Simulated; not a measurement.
# B_Al (−1) in a 72-atom cell of AlN (P6_3mc), part 2 of 2

One charge state (−1) of a substitutional impurity in AlN (P6_3mc), run in a cell of 72 host atoms with 1 Al taken out and 1 B put in.

Plane-wave PAW DFT, r2SCAN; relaxation and single points of a defect supercell at fixed charge in a uniform background.

So far: Set-up; Relaxing the atoms, r2SCAN.

## 2. Relaxing the atoms, r2SCAN (continued)

Level of this step: plane-wave PAW DFT, r2SCAN; relaxation of all atoms of a defect supercell at fixed charge in a uniform background; PAW set soft_1.

The steps of the relaxation:

```csv
step,energy less that of the first step (eV),largest force component (eV/Å)
1,0.0000,1.9365
2,-1.9452,1.6019
3,-3.0730,1.2296
4,-2.9906,1.0180
5,-3.3072,0.2964
6,-3.3287,0.1329
7,-3.3325,0.0647
8,-3.3333,0.0347
9,-3.3336,0.0078
```

Relaxation step 4 was tried and not accepted.

The atoms that moved most (Å, from the sites as typed, ahead of the random displacement, the mean shift of all atoms taken out):

```csv
atom,dx,dy,dz,length
N11,0.250,0.141,0.133,0.317
N35,-0.166,0.102,0.078,0.210
N43,0.003,-0.190,0.076,0.205
N40,0.021,0.009,-0.176,0.177
Al9,-0.074,-0.035,0.100,0.130
Al57,0.091,-0.030,0.050,0.108
Al49,0.016,0.089,0.047,0.102
N59,-0.067,0.004,0.054,0.086
```

The largest force component ends at 0.0078 eV/Å, within the tolerance of 0.02 eV/Å. The energy fell by 3.33 eV, counted from the randomly displaced start.

Neighbours of B34 at the end:

```csv
atom,distance (Å)
N11,1.600
N40,1.669
N35,1.686
N43,1.702
Al13,2.949
Al37,2.975
Al45,2.980
Al58,3.033
Al33,3.040
Al66,3.043
Al41,3.047
Al26,3.053
Al42,3.062
Al2,3.070
Al10,3.077
Al9,3.086
```

## 3. Single point on the relaxed structure

The relaxed structure is kept and the sampling changed to a 2×2×2 shifted mesh. This run also reports how far each state near the gap is spread, and the spin density at the nuclei.

The sampling is now a 2×2×2 shifted mesh.

qm1_M1.point/input.yaml

```yaml
crystal:
  checkpoint: "../qm1_M1.relax.run"
  host: checkpoint
total_charge: -1
basis:
  ecutwfc: 500
  xc_grid: 2
hamiltonian:
  xc: r2scan
  pseudopotentials: { kind: paw, paw: { folder: soft_1 } }
kpoints:
  mp_grid: { grid: [2, 2, 2], shift: [0.5, 0.5, 0.5] }
magnetization:
  spin_polarized: true
  initial_magnetization: 1
  spin_locking: { lock_magnetization: hard }
scf:
  occupations: { method: fermi_dirac, width: 0.01 }
  max_iter: 100
output:
  forces: true
  eigenvalues: true
  charged_corrections:
    epsilon: [4.49, 4.49, 4.72]
    static_epsilon: [8.15, 8.15, 9.65]
    defect_position: [0.444444, 0.555556, 0.499602]
  eigenstates: { localisation: true }
  populations: true
  efg: {}
  band_densities: [{ bands: [v1, v1] }, { bands: [c1, c1] }]
  write_density: true
  write_potential: true
  volumetric_format: npy
checkpoint:
  read: "../qm1_M1.relax.run"
  write: "../qm1_M1.point.run"
  compress: false
  write_wavefunctions: false
  write_every: 100000
```

Started as:

```console
dft run input.yaml --threads 4 --pin off --max-ram 7536MiB --backend cpu --events-out ev --progress --plain --runs-dir out
```

Numbers of over 12 decimals in the logs are rounded to 6 here.

Log:

```text
[...]
crystal.checkpoint: the structure is that of <dir>, a `relax` run, at its step 9: its result, under r2scan at a charge of -1 e; 72 atoms read, 0 with a starting moment; crystal.structure_sha256 for this input is
[...]
Crystal: 72 atoms, lattice volume = 748.907 Å³
Basis set: ecut = 500 eV, 18913 PW (Γ), exchange–correlation on 144×144×150 points (8 copies of the dense FFT grid, shifted against one another)
Bands: 217, of which v1, the nominal top of the filled ones, is band 145 counted from 1 (144 counted from 0)
Symmetry: 1 space group operations
[...]
k-points: 4 of 8 (time reversal used)
[...]
Stability of the state it starts from, as read at its close in the collinear treatment: not read, because the mixer in use, unlike msr1, does not test its closes by its own steps (another_mixer); its run was given moments
Starting moments: Σ|m| = 1 μB on 72 of 72 sites; this step starts from the density that it was given
[...]
SCF iter  10: F=-33026.969656 eV  HF=-33026.969656 eV  |F-HF|=1.04e-9  |Δ(HF+E_count)|=   7.39e-9  Δρ=4.90e-7 (↑4.89e-7 ↓4.90e-7)  dr2=4.80e-9  dr2_τ=5.12e-11  dr2_m=2.86e-10  M=1.000 μB ∫|m|=1.103 μB  ethr=1.03e-11  ⟨swp⟩=6.5  Hψ=7253  notcnv=0
SCF 1 converged in 10 iterations: F = -33026.969656 eV  dr2 = 4.80e-9
[...]
this state was not tested for a lower state beside it, because the mixer in use, unlike msr1, does not test its closes by its own steps (another_mixer; see scf.mixing.algorithm and scf.lower_state_search)
SCF converged after 10 iterations
Magnetization: 1.0000 μB (145.0000 up, 144.0000 down)
Absolute magnetization: 1.1058 μB (∫|ρ↑−ρ↓|, with the PAW one-centre terms)
[...]
Per-site moments (μB) at R_I (Å): [(0.00112444, 0.766458), (0.00219075, 0.781548), (-0.000498623, 0.778377), [... 69 left out ...]
Free energy (F): -33026.969656 eV
[...]
Internal energy: -33026.969656 eV  (E = F + TS)
E sigma→0 (E₀):  -33026.969656 eV
Fermi energy:    11.689223 (↑ 11.786307, ↓ 9.465846) eV
[...]
--- Forces (eV/Å), atoms counted from 1 ---
  atom   1  Al     0.02715822    -0.01393252    -0.01424664
  atom   2  Al    -0.04678732     0.03311813    -0.03083616
  [... 8 atoms left out ...]
  atom  11  N     -0.04462894    -0.06275243    -0.02878063
  [... 1 atom left out ...]
  atom  13  Al     0.02392747    -0.01878332    -0.02778333
  [... 19 atoms left out ...]
  atom  33  Al     0.01982544    -0.02182325    -0.02056156
  atom  34  B      0.02549631     0.07197821    -0.00960265
  atom  35  N      0.02468372    -0.01939016     0.03367719
  [... 1 atom left out ...]
  atom  37  Al     0.02483346    -0.00348074    -0.01943472
  [... 2 atoms left out ...]
  atom  40  N     -0.03724807     0.00667605    -0.00851189
  atom  41  Al     0.04050263    -0.00865727    -0.00709087
  [... 1 atom left out ...]
  atom  43  N      0.05407491    -0.02435906     0.03750846
  [... 1 atom left out ...]
  atom  45  Al     0.04033125    -0.01259513    -0.03070949
  [... 27 atoms left out ...]
  max |Σ_I F_I| component: 5.39e-2 eV/Å
--- PAW observables at the nuclei: V_zz in 10²¹ V/m², potentials from the cell's mean, atoms counted from 1 ---
  [... 20 lines on atoms farther from the defect left out ...]
  atom  11  N  V_zz =    +2.432472   η = 0.1448   by run symmetry: allowed
            electrostatic potential = -516.436916 V   contact ρ = 1411.912121 e/Å³   contact ρ_s (e/Å³): all electrons +1.377047, valence +1.385674
  [... 2 lines on atoms farther from the defect left out ...]
  atom  13  Al V_zz =    +0.855549   η = 0.5150   by run symmetry: allowed
[...]
atom  33  Al V_zz =    -0.908130   η = 0.2276   by run symmetry: allowed
[...]
atom  34  B  V_zz =    -0.531199   η = 0.3120   by run symmetry: allowed
[...]
atom  35  N  V_zz =    +2.992004   η = 0.0566   by run symmetry: allowed
[...]
atom  37  Al V_zz =    +0.815782   η = 0.2954   by run symmetry: allowed
[...]
atom  40  N  V_zz =    +2.845092   η = 0.0690   by run symmetry: allowed
[...]
atom  41  Al V_zz =    -0.838637   η = 0.2972   by run symmetry: allowed
[...]
atom  43  N  V_zz =    +3.011993   η = 0.0300   by run symmetry: allowed
[...]
atom  45  Al V_zz =    +0.812951   η = 0.4203   by run symmetry: allowed
[...]
F Makov-Payne    = n/a  (the rows are of the electrons' constant alone; dft place-levels tells what screens the charge)
[...]
--- Band table (eV; the first three rows and the last of 8) ---
[...]
[... further k-points left out ...]
--- Löwdin populations: 72 sites ---
  site symbol       q [e]    m [muB]
     0     Al      1.8796     0.0071
     1     Al      1.9090     0.0313
  [... 8 atoms left out ...]
    10      N      5.8466     0.0658
  [... 1 atom left out ...]
    12     Al      1.8746     0.0002
  [... 19 atoms left out ...]
    32     Al      1.8886     0.0013
    33      B      2.6451     0.0350
    34      N      5.8786     0.0029
  [... 1 atom left out ...]
    36     Al      1.8745     0.0016
  [... 2 atoms left out ...]
    39      N      5.8911     0.0007
    40     Al      1.8894     0.0012
  [... 1 atom left out ...]
    42      N      5.8821     0.0021
  [... 1 atom left out ...]
    44     Al      1.8743     0.0017
  [... 27 atoms left out ...]
  spilling = 0.008621 (of n_electrons = 289.000000)
--- Band densities, each state counted as filled ---
  window                                       electrons  max residual (eV)  cut levels
  bands: [v1, v1]                    1.000000 + 1.000000             2.8e-4           0
  bands: [c1, c1]                    1.000000 + 1.000000             2.1e-4           0
```

Wall time 3.9 min (4 threads of Arm Neoverse V1, shared host); peak memory 4.5 GiB.

Reading the cycles: dr2 is the Hartree energy of the density residual (eV), the measure of convergence; HF is the Harris–Foulkes estimate of the energy, which meets the free energy F at convergence.

Under r2SCAN at a 2×2×2 shifted mesh the largest force component on this structure is 0.10 eV/Å.

From eigenstates.tsv, first k-point; energies on the run's zero. The participation number counts the atoms that a state is spread over, of 72; bands count from 0.

```csv
spin,band,energy (eV),occupation,participation,largest share on,share
down,138,6.344,1.00,37.1,N43,0.06
down,139,6.382,1.00,34.2,N11,0.08
down,140,6.514,1.00,40.4,N35,0.05
down,141,6.545,1.00,36.9,N11,0.07
down,142,6.598,1.00,34.8,N11,0.07
down,143,6.726,1.00,20.7,N11,0.16
down,144,12.518,0.00,39.9,Al9,0.06
down,145,12.728,0.00,66.7,Al70,0.02
down,146,12.792,0.00,63.2,Al30,0.03
down,147,12.966,0.00,63.6,Al30,0.03
down,148,13.016,0.00,56.1,Al10,0.05
up,139,6.366,1.00,34.5,N11,0.07
up,140,6.502,1.00,41.1,N35,0.04
up,141,6.526,1.00,37.6,N11,0.07
up,142,6.578,1.00,34.5,N11,0.07
up,143,6.702,1.00,23.8,N11,0.14
up,144,11.183,1.00,13.7,Al9,0.17
up,145,12.686,0.00,64.5,Al26,0.03
up,146,12.727,0.00,68.3,Al10,0.02
up,147,12.852,0.00,54.7,Al10,0.05
up,148,12.967,0.00,63.7,Al10,0.03
up,149,13.053,0.00,67.1,Al66,0.02
```

Under r2SCAN at the first k-point of a 2×2×2 shifted mesh, the highest filled state is spin up, spread over 14 of 72 atoms, and the lowest empty one, 1.34 eV above it, is spin down, spread over 40 of 72 atoms.

Valence electrons by atom (Löwdin), nearest atoms first, with the excess over far atoms of the same element, which can also hold differences between inequivalent host sites (the log counts sites from 0):

```csv
atom,distance from the centre (Å),electrons,excess
B34,0.05,2.645,-
N11,1.58,5.847,-0.224
N35,1.68,5.879,-0.192
N43,1.68,5.882,-0.189
N40,1.72,5.891,-0.180
Al13,2.98,1.875,-0.009
Al33,3.00,1.889,0.005
Al41,3.01,1.889,0.005
```

The largest moments in the atoms' spheres: N11 0.05, N12 0.04, N59 0.04, N4 0.04, N51 0.04, Al9 0.02 μB.

Contact couplings A = (2/3) μ0 ge μB gN μN ρs / (2S h), for each element's most abundant magnetic isotope:

```csv
atom,isotope,distance from the centre (Å),contact spin density (e/Å³),A (MHz)
Al9,27Al,3.04,0.453,78.2
B34,11B,0.05,0.311,66.1
N11,14N,1.58,1.38,65.9
Al58,27Al,3.04,0.350,60.5
Al66,27Al,3.05,0.337,58.2
N59,14N,4.71,0.852,40.8
N51,14N,4.72,0.774,37.1
N12,14N,4.41,0.770,36.9
N4,14N,4.40,0.701,33.6
Al14,27Al,5.83,0.116,20.0
```

Spin density in the ac plane at fractional y = 0.556, through the centre, with atoms of Al and N and B within 0.45 Å of it.

Values in units of 1e-2 e/Å³, 13 rows by 16 columns, each cell a mean:
```
 0.0  0.0  0.0  0.0  0.0  0.0  0.0  0.0  0.0  0.0  0.0  0.0  0.0  0.0  0.0  0.0
 0.0  0.0  0.0  0.0  0.0  0.0  0.0  0.0  0.0  0.0  0.0  0.0  0.0  0.0  0.0  0.0
 0.0  0.0  0.0  0.0  0.0  0.0  0.0  0.0  0.1  0.1  0.1  0.0  0.0  0.0  0.0  0.0
 0.0  0.0  0.0  0.0  0.0  0.0  0.0  0.0  0.1  0.1  0.0  0.0  0.1  0.1  0.0  0.0
 0.0  0.0 -0.1  0.0  0.0  0.0  0.2  0.1  0.0  0.0  0.0  0.1  0.3  0.1  0.0  0.0
 0.0  0.0  0.0  0.0  0.0  0.3  0.8  0.1  0.1  0.0  0.0  0.0  0.0  0.1  0.1  0.0
 0.0  0.0  0.0  0.0  0.0  0.8  3.1  0.9  0.2  0.0  0.0  0.0  0.1  0.4  0.2  0.0
-0.1  0.5  0.6 -0.1  0.2  0.0  0.5  0.4  0.1  0.0  0.0  0.0  0.2  0.2  0.0  0.0
-0.1  0.3  0.5 -0.1 -0.1  0.0  0.0  0.0  0.0  0.0  0.0  0.0  0.0  0.0  0.0 -0.1
 0.1  1.8  1.6  0.0  0.0  0.0  0.0  0.0  0.0  0.0  0.0  0.0  0.0  0.0  0.0  0.0
 0.4  4.1  4.1  0.5  0.0  0.0 -0.1  0.0  0.0  0.0  0.0  0.0  0.0 -0.1  0.0  0.0
 0.0  0.2  0.1  0.0  0.0  0.0  0.0  0.0  0.0  0.0  0.0  0.0  0.0  0.0  0.0  0.0
 0.1  0.1  0.1  0.1  0.0  0.0  0.0  0.0  0.0  0.0  0.0  0.0  0.0  0.0  0.0  0.0
```
Columns run along a (9.3 Å), rows up along c (10.0 Å). Atoms in or near the plane, at fractional coordinates: Al at (0.11, 0.50), N at (0.12, 0.18), Al at (0.11, 0.00), N at (0.11, 0.69), B at (0.45, 0.50), N at (0.44, 0.19), Al at (0.44, 0.00), N at (0.45, 0.67), Al at (0.77, 0.50), N at (0.78, 0.19), Al at (0.78, 0.00), N at (0.78, 0.69).

Valence density in the ac plane at fractional y = 0.556, through the centre, with atoms of Al and N and B within 0.45 Å of it. It is the smooth field of the valence electrons, not physical close to the nuclei.

Values in e/Å³, 13 rows by 16 columns, each cell a mean:
```
0.3 0.1 0.1 0.4 0.5 0.4 0.2 0.1 0.3 0.5 0.5 0.2 0.1 0.2 0.4 0.5
0.2 0.1 0.1 0.2 0.3 0.2 0.1 0.1 0.2 0.3 0.3 0.1 0.1 0.1 0.2 0.3
0.2 0.3 0.3 0.2 0.1 0.1 0.2 0.2 0.2 0.1 0.2 0.3 0.4 0.3 0.2 0.1
0.7 2.4 2.2 0.6 0.2 0.4 1.4 2.0 0.9 0.2 0.3 1.3 2.7 1.7 0.4 0.2
0.6 2.1 1.9 0.5 0.1 0.3 1.8 2.8 1.1 0.2 0.2 1.0 2.3 1.3 0.3 0.1
0.2 0.3 0.3 0.2 0.1 0.2 0.6 0.8 0.4 0.1 0.1 0.2 0.3 0.2 0.1 0.1
0.3 0.1 0.1 0.3 0.6 0.7 0.6 0.5 0.6 0.5 0.4 0.2 0.1 0.2 0.4 0.4
0.2 0.1 0.1 0.3 0.5 0.5 0.3 0.2 0.3 0.5 0.4 0.2 0.1 0.2 0.4 0.4
0.1 0.1 0.1 0.1 0.2 0.2 0.1 0.1 0.1 0.2 0.2 0.1 0.1 0.1 0.1 0.2
0.4 1.0 1.0 0.4 0.2 0.3 0.9 1.2 0.5 0.2 0.2 0.7 1.4 0.9 0.3 0.2
0.8 2.9 2.7 0.7 0.2 0.5 2.3 3.1 1.1 0.2 0.3 1.4 3.1 1.9 0.4 0.2
0.3 1.0 1.0 0.3 0.1 0.2 0.7 1.0 0.4 0.1 0.1 0.4 0.9 0.6 0.2 0.1
0.2 0.1 0.1 0.2 0.2 0.2 0.1 0.1 0.2 0.2 0.2 0.2 0.1 0.1 0.2 0.2
```
Columns run along a (9.3 Å), rows up along c (10.0 Å). Atoms in or near the plane, at fractional coordinates: Al at (0.11, 0.50), N at (0.12, 0.18), Al at (0.11, 0.00), N at (0.11, 0.69), B at (0.45, 0.50), N at (0.44, 0.19), Al at (0.44, 0.00), N at (0.45, 0.67), Al at (0.77, 0.50), N at (0.78, 0.19), Al at (0.78, 0.00), N at (0.78, 0.69).

Electrostatic potential energy in the ac plane at fractional y = 0.556, through the centre, with atoms of Al and N and B within 0.45 Å of it. With pseudopotentials it is smooth inside the atoms' cores, unlike the true potential.

Values in eV, 13 rows by 16 columns, each cell a mean:
```
  0   0  -1   1   9   5  -2   0  -1   8   8  -2   0  -3   6   9
  9   5   6   9  10  10   7   6   9  10  10   8   6   8  10  10
  7   9   9   7   3   5   9  10   8   3   4   9   9   9   5   2
  3 -22 -20   3  -1   3  -7 -18   1   0   1  -5 -28 -11   3   0
  7 -18 -15   7   8   9 -14 -28  -1   9   9   0 -20  -5   9   9
  5  -2  -2   4  10  10  -3 -13   4  11   8  -1  -1  -1   8  10
 -2   5   6  -2   8   6 -19 -32  -5   8   5  -3   9  -2   6   9
  6  -2  -2   6   9   9   7   3   9   9   9   2  -2   2   9  10
  8   9   9   8   7   9  11  11  10   7   7   9  10  10   9   7
  5   0   0   5   0   5   1  -4   5  -2   0   4  -7   2   4  -1
  4 -30 -28   5   7   7 -22 -32  -1   6   6  -6 -34 -15   8   6
  8  -5  -3   9  11   9   0  -5   6  10  10   5  -5   2  10  10
 -1   2   1   0   9   3  -1   5  -3   8   7  -4   6  -2   4   9
```
Columns run along a (9.3 Å; values clipped at the 3rd and 97th percentile), rows up along c (10.0 Å). Atoms in or near the plane, at fractional coordinates: Al at (0.11, 0.50), N at (0.12, 0.18), Al at (0.11, 0.00), N at (0.11, 0.69), B at (0.45, 0.50), N at (0.44, 0.19), Al at (0.44, 0.00), N at (0.45, 0.67), Al at (0.77, 0.50), N at (0.78, 0.19), Al at (0.78, 0.00), N at (0.78, 0.69).

From the caveats of place-levels on the r2SCAN run of this state at a 2×2×2 shifted mesh, each cut to its opening words:

- charge −1 (1 μB): the far atoms show a dipole or second moment of the defect's charge, for which the correction takes or leaves out 0.065 eV: further moments aren't read, and [...]
- charge −1 (1 μB): flagged: stability check not made

## 4. Summary of results

| Quantity | Value |
| --- | --- |
| charge | −1 |
| total moment | 1.00 μB, locked in the input |
| energy gained in the first finished relaxation of this state as set up | 3.33 eV, from the randomly displaced start |
| largest displacement from the ideal sites | 0.32 Å |
| neighbours of B34 | N 1.60, N 1.67, N 1.69, N 1.70, Al 2.95, Al 2.98, Al 2.98, Al 3.03 Å |
| move of B34 off its site | 0.06 Å |
| highest filled state at the first k-point | spin up, spread over 14 of 72 atoms |
| lowest empty state at the first k-point | 1.34 eV above it, spin down, spread over 40 of 72 atoms |

In words: At charge −1 the cell relaxes by 3.33 eV from its start (a figure that depends in part on that start) in its first finished relaxation; after the last one (r2SCAN) atoms stand up to 0.32 Å from the ideal sites; at the first k-point the highest filled state is spread over 14 of 72 atoms and the lowest empty one lies 1.34 eV above it. place-levels (r2SCAN) holds charge −1 at 1 μB, and puts (0/−1) at 5.42 eV above the valence top, with a gap of 4.88 eV. The energy fell by 3.334 eV from the randomly displaced start; against the sites as typed, N11 ends farthest off, by 0.32 Å, once the mean shift is taken out. Against a neutral run at the same places, place-levels reads the difference in charge as narrow (0.99 Å where it is widest against the cell, wide from 1.40 Å); the carrier so read can be that of either run. Under r2SCAN the spin or a carrier reads as spread out; as far as it is, those hyperfine couplings shrink as the cell grows and aren't those of a centre alone. What this leaves open: r2SCAN makes the gap too small and tends to spread out bound carriers.

[Logs are printed without paths, hosts, clocks, repeated set-up lines and the standing remarks that a program may print on its own settings, such as how far it seeks lower states.]

[Hosts, paths, dates, database ids (printed as entryN), source tags and the programs' standing remarks are cut or masked in the printed files.]

[A defect's name tells the site on which it was built; relaxed atoms can leave that site.]

[For some hosts the program warned that the k-mesh of the response run may be too coarse for force constants and the static dielectric constant; such warnings are not shown here.]
